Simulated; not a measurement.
# Tc of YbAs (Fm-3m) from its phonons

Aim: the phonon-mediated transition temperature of YbAs (Fm-3m) at ambient pressure, over a range of μ*. The cell shown first is a relaxed one, from steps not shown here.

Program: an electronic-structure code. Level of theory: DFT PBE, scalar-relativistic, plane waves, PAW. Results are calculated unless marked as measured.

This is a report of a sequence of runs, with most program output left out.

### Step 1. The cell after earlier relaxation steps

Symmetry: Fm-3m, No. 225, cubic system. The conventional cell has a = 5.806 Å, b = 5.806 Å, c = 5.806 Å, α = 90.00°, β = 90.00°, γ = 90.00°. Yb has 6 As at 2.90 Å nearest. As has 6 Yb at 2.90 Å nearest. Farther neighbours are not listed.

Coordinates:

```cif
data_structure
_symmetry_space_group_name_H-M 'P 1'
_symmetry_Int_Tables_number 1
_cell_length_a 4.1051
_cell_length_b 4.1051
_cell_length_c 4.1051
_cell_angle_alpha 60.000
_cell_angle_beta 60.000
_cell_angle_gamma 60.000
_cell_volume 48.92
loop_
_atom_site_label
_atom_site_type_symbol
_atom_site_fract_x
_atom_site_fract_y
_atom_site_fract_z
_atom_site_occupancy
Yb1 Yb 0.00000 0.00000 0.00000 1
As2 As 0.50000 0.50000 0.50000 1
```

### Step 2. Electron–phonon run: q 2×2×2, k 6×6×6, scattering 12×12×12

The run that gives the couplings also evaluates McMillan's and Allen and Dynes's formulas and, where asked, the Eliashberg equations, over a range of μ*.

input.yaml reads:

```yaml
crystal:
  lattice:
    - [0.0, 2.9027676133, 2.9027676133]
    - [2.9027676133, 0.0, 2.9027676133]
    - [2.9027676133, 2.9027676133, 0.0]
  atoms:
    - { symbol: Yb, position: [0.0, 0.0, 0.0] }
    - { symbol: As, position: [0.5, 0.5, 0.5] }
kpoints:
  mp_grid: { grid: [6, 6, 6] }
hamiltonian:
  xc: pbe
scf:
  occupations: { method: methfessel_paxton, width: 0.2 }
output:
  eigenvalues: true
phonons:
  method: dfpt
  qmesh: [2, 2, 2]
  temperatures: { t_max: 1000, t_step: 50 }
  qpath:
    path:
      - [[0.0, 0.0, 0.0], [0.5, 0.0, 0.5], [0.625, 0.25, 0.625]]
      - [[0.375, 0.375, 0.75], [0.0, 0.0, 0.0], [0.5, 0.5, 0.5], [0.5, 0.25, 0.75], [0.5, 0.0, 0.5]]
    npoints: 10
  electrical_resistivity:
    mesh: [12, 12, 12]
    temperatures: [20.0, 50.0, 80.0, 100.0, 150.0, 200.0, 273.0, 300.0, 400.0, 500.0, 600.0, 800.0]
  superconductivity: { mesh: [12, 12, 12] }
```

On the command line:

```
$ dft run input.yaml --threads 4 --pin off --max-ram 10240MiB --backend cpu --events-out ev --progress --plain --runs-dir out
```

It took 88 s on 4 threads of Arm Neoverse V2, shared host; peak memory 1.9 GiB; 5.4 min of CPU time.

This step gave:

```
volume per atom                                                                : 24.46 Å³
metallic on mesh                                                               : yes
gap on the k-mesh                                                              : 0 eV
zero point energy                                                              : 0.04239 eV/cell
share of imaginary modes in the plain interpolation between solved wavevectors : 0
highest frequency, solved or plainly interpolated                              : 166.2 cm⁻¹
Debye temperature (second moment)                                              : 224 K
resistivity at 300 K                                                           : 12.54 μΩ cm
coupling constant λ                                                            : 0.1599
density of states at the Fermi level                                           : 1.773 states/eV a spin and cell
log mean phonon energy ħω_log                                                  : 12.9 meV
transport coupling constant λ_tr                                               : 0.1858, 0.1858, 0.1858 (xx, yy, zz)
Drude plasma energy                                                            : 3.996, 3.996, 3.996 eV (xx, yy, zz)
resistivity times mean free path                                               : 9.355, 9.355, 9.355 × 10⁻¹⁶ Ω m² (xx, yy, zz)
second-moment phonon energy ħω₂                                                : 15.11 meV
coupling λ by branch                                                           : 0.029, 0.0236, 0.02, 0.0379, 0.0281, 0.0214 (branches by rank of frequency)
```

An empty cell: under 1 mK by a formula, or no transition down to the floor of the Eliashberg search. Transition temperatures:

```csv
μ*,McMillan Tc (K),Allen–Dynes Tc (K)
0.08,-,-
0.1,-,-
0.12,-,-
0.13,-,-
0.14,-,-
0.16,-,-
0.2,-,-
```

### Step 3. Coupling and resistivity: q 3×3×3, k 9×9×9, scattering 12×12×12

The next rung changes the q mesh, which sets the reach of the force constants and couplings; the k mesh of the density and its response.

input.yaml, as its differences from that of step 2:

```diff
@@ -9,3 +9,3 @@
 kpoints:
-  mp_grid: { grid: [6, 6, 6] }
+  mp_grid: { grid: [9, 9, 9] }
 hamiltonian:
@@ -18,3 +18,3 @@
   method: dfpt
-  qmesh: [2, 2, 2]
+  qmesh: [3, 3, 3]
   temperatures: { t_max: 1000, t_step: 50 }
```

It took 4 min on 4 threads; peak memory 3.3 GiB.

This step gave:

| Item | Value |
| --- | --- |
| zero point energy | 0.04195 eV/cell |
| highest frequency, solved or plainly interpolated | 165 cm⁻¹ |
| Debye temperature (second moment) | 222 K |
| resistivity at 300 K | 12.59 μΩ cm |
| coupling constant λ | 0.1637 |
| density of states at the Fermi level | 1.745 states/eV a spin and cell |
| transport coupling constant λ_tr | 0.1897, 0.1897, 0.1897 (xx, yy, zz) |
| Drude plasma energy | 4.025, 4.025, 4.025 eV (xx, yy, zz) |
| resistivity times mean free path | 9.359, 9.359, 9.359 × 10⁻¹⁶ Ω m² (xx, yy, zz) |
| second-moment phonon energy ħω₂ | 14.92 meV |
| coupling λ by branch | 0.0293, 0.0244, 0.0203, 0.0398, 0.0288, 0.0212 (branches by rank of frequency) |

An empty cell: under 1 mK by a formula, or no transition down to the floor of the Eliashberg search. Transition temperatures:

```csv
μ*,McMillan Tc (K),Allen–Dynes Tc (K)
0.08,-,-
0.1,-,-
0.12,-,-
0.13,-,-
0.14,-,-
0.16,-,-
0.2,-,-
```

### Step 4. Electron–phonon run: q 4×4×4, k 12×12×12, scattering 16×16×16

The next rung changes the q mesh, which sets the reach of the force constants and couplings; the k mesh of the density and its response; the scattering mesh, which samples the Fermi surface.

input.yaml, the sections that differ from step 3:

```yaml
kpoints:
  mp_grid: { grid: [12, 12, 12] }
phonons:
  method: dfpt
  qmesh: [4, 4, 4]
  temperatures: { t_max: 1000, t_step: 50 }
  qpath:
    path:
      - [[0.0, 0.0, 0.0], [0.5, 0.0, 0.5], [0.625, 0.25, 0.625]]
      - [[0.375, 0.375, 0.75], [0.0, 0.0, 0.0], [0.5, 0.5, 0.5], [0.5, 0.25, 0.75], [0.5, 0.0, 0.5]]
    npoints: 10
  electrical_resistivity:
    mesh: [16, 16, 16]
    temperatures: [20.0, 50.0, 80.0, 100.0, 150.0, 200.0, 273.0, 300.0, 400.0, 500.0, 600.0, 800.0]
  superconductivity: { mesh: [16, 16, 16] }
# crystal, hamiltonian, scf, output: as in step 3
```

It took 17 min on 4 threads; peak memory 7.8 GiB; 67 min of CPU time.

This step gave:

* zero point energy: 0.04186 eV/cell
* highest frequency, solved or plainly interpolated: 165.1 cm⁻¹
* resistivity at 300 K: 12.49 μΩ cm
* coupling constant λ: 0.164
* density of states at the Fermi level: 1.705 states/eV a spin and cell
* log mean phonon energy ħω_log: 12.37 meV
* transport coupling constant λ_tr: 0.1857, 0.1857, 0.1857 (xx, yy, zz)
* Drude plasma energy: 3.99, 3.99, 3.99 eV (xx, yy, zz)
* resistivity times mean free path: 9.459, 9.459, 9.459 × 10⁻¹⁶ Ω m² (xx, yy, zz)
* second-moment phonon energy ħω₂: 14.71 meV
* coupling λ by branch: 0.0308, 0.0247, 0.0204, 0.0401, 0.0278, 0.0203 (branches by rank of frequency)

An empty cell: under 1 mK by a formula, or no transition down to the floor of the Eliashberg search. Transition temperatures:

```csv
μ*,McMillan Tc (K),Allen–Dynes Tc (K)
0.08,-,-
0.1,-,-
0.12,-,-
0.13,-,-
0.14,-,-
0.16,-,-
0.2,-,-
```

The Eliashberg function α²F has structure finer than the step of the table below, so its rows give means over 0.5 meV, whole bins alone (the curve runs from 0.08 to 20.4 meV). Peaks (meV: height): α²F 12.24: 0.0659, 16.56: 0.223, 19.75: 0.531; α²F tr 12.24: 0.0901, 16.56: 0.317, 19.75: 0.483.

The Eliashberg function α²F by phonon energy; means over each step:

```csv
phonon energy (meV),α²F,α²F tr
0.5,3.0e-6,0
1.0,1.3e-4,5.0e-6
1.5,0.00101,2.4e-4
2.0,0.00185,6.3e-4
2.5,0.00301,0.00157
3.0,0.00386,0.00253
3.5,0.00487,0.00373
4.0,0.00573,0.00489
4.5,0.00646,0.00587
5.0,0.00738,0.00697
5.5,0.00840,0.00794
6.0,0.0104,0.00961
6.5,0.0140,0.0123
7.0,0.0245,0.0211
7.5,0.0422,0.0371
8.0,0.0455,0.0434
8.5,0.0510,0.0535
9.0,0.0531,0.0605
9.5,0.0580,0.0685
10.0,0.0523,0.0615
10.5,0.0511,0.0623
11.0,0.0453,0.0569
11.5,0.0362,0.0422
12.0,0.0554,0.0724
12.5,0.0480,0.0694
13.0,0.0198,0.0313
13.5,0.00422,0.00753
14.0,8.7e-5,1.7e-4
14.5,0,0
15.0,0,0
15.5,0,0
16.0,0.0304,0.0410
16.5,0.191,0.267
17.0,0.180,0.239
17.5,0.181,0.233
18.0,0.182,0.228
18.5,0.184,0.225
19.0,0.196,0.217
19.5,0.311,0.301
20.0,0.143,0.133
```

The Eliashberg function α²F has structure finer than the step of the table below, so its rows give means over 0.5 meV, whole bins alone (the curve runs from 0.08 to 20.4 meV). Peaks (meV: height): α²F 12.24: 0.0659, 16.56: 0.223, 19.75: 0.531; Yb 9.52: 0.0496, 12.24: 0.0608, 19.75: 0.149; As 16.56: 0.211, 19.75: 0.382.

The Eliashberg function α²F by phonon energy; means over each step:

```csv
phonon energy (meV),α²F,Yb,As
0.5,3.0e-6,0,0
1.0,1.3e-4,9.4e-5,3.1e-5
1.5,0.00101,7.1e-4,3.1e-4
2.0,0.00185,0.00126,5.5e-4
2.5,0.00301,0.00211,9.0e-4
3.0,0.00386,0.00267,0.00115
3.5,0.00487,0.00340,0.00147
4.0,0.00573,0.00400,0.00173
4.5,0.00646,0.00452,0.00191
5.0,0.00738,0.00521,0.00218
5.5,0.00840,0.00594,0.00246
6.0,0.0104,0.00742,0.00301
6.5,0.0140,0.0101,0.00396
7.0,0.0245,0.0178,0.00671
7.5,0.0422,0.0309,0.0113
8.0,0.0455,0.0336,0.0118
8.5,0.0510,0.0383,0.0127
9.0,0.0531,0.0407,0.0124
9.5,0.0580,0.0457,0.0123
10.0,0.0523,0.0429,0.00942
10.5,0.0511,0.0437,0.00741
11.0,0.0453,0.0401,0.00522
11.5,0.0362,0.0314,0.00476
12.0,0.0554,0.0504,0.00504
12.5,0.0480,0.0443,0.00376
13.0,0.0198,0.0184,0.00140
13.5,0.00422,0.00397,2.5e-4
14.0,8.7e-5,8.7e-5,0
14.5,0,0,0
15.0,0,0,0
15.5,0,0,0
16.0,0.0304,8.4e-4,0.0296
16.5,0.191,0.0104,0.181
17.0,0.180,0.0175,0.162
17.5,0.181,0.0213,0.159
18.0,0.182,0.0271,0.155
18.5,0.184,0.0349,0.149
19.0,0.196,0.0452,0.150
19.5,0.311,0.0827,0.228
20.0,0.143,0.0380,0.105
```

### Step 5. Outcome

| Item | Value |
| --- | --- |
| meshes | q 4×4×4, k 12×12×12, scattering 16×16×16 |
| coupling constant λ | 0.164 |
| log mean phonon energy ħω_log | 12.4 meV |

In the last run (PBE, q 4×4×4, k 12×12×12, scattering 16×16×16), with λ = 0.16 and ħω_log = 12.4 meV, Tc at μ* = 0.13 is under 1 mK by the formulas. In that run Allen and Dynes's formula gives no transition above 0.05 K at μ* = 0.10 or more. By the run's own test λ is not converged in the fine mesh: it moves by 20 % between the two finest, and by up to 28 % in the other runs. The run's transport test calls it not converged in the mesh; ρ(300 K) moves by 9 % in the component that moves most. Over the runs, λ takes the values 0.160, 0.164 and 0.164, in the order shown. In this family the pairing and the mass enhancement may come from spin or valence fluctuations and not from phonons. μ* is a typed number, phonons are harmonic, and spin fluctuations are left out; with λ this near or under μ*(1 + 0.62 λ), the formulas give Tc only to its order of magnitude, or none.

[Logs are printed without paths, hosts, clocks, repeated set-up lines and the standing remarks that a program may print on its own settings, such as how far it seeks lower states.]

[Hosts, paths, dates, database ids (printed as entryN), source tags and the programs' standing remarks are cut or masked in the printed files.]
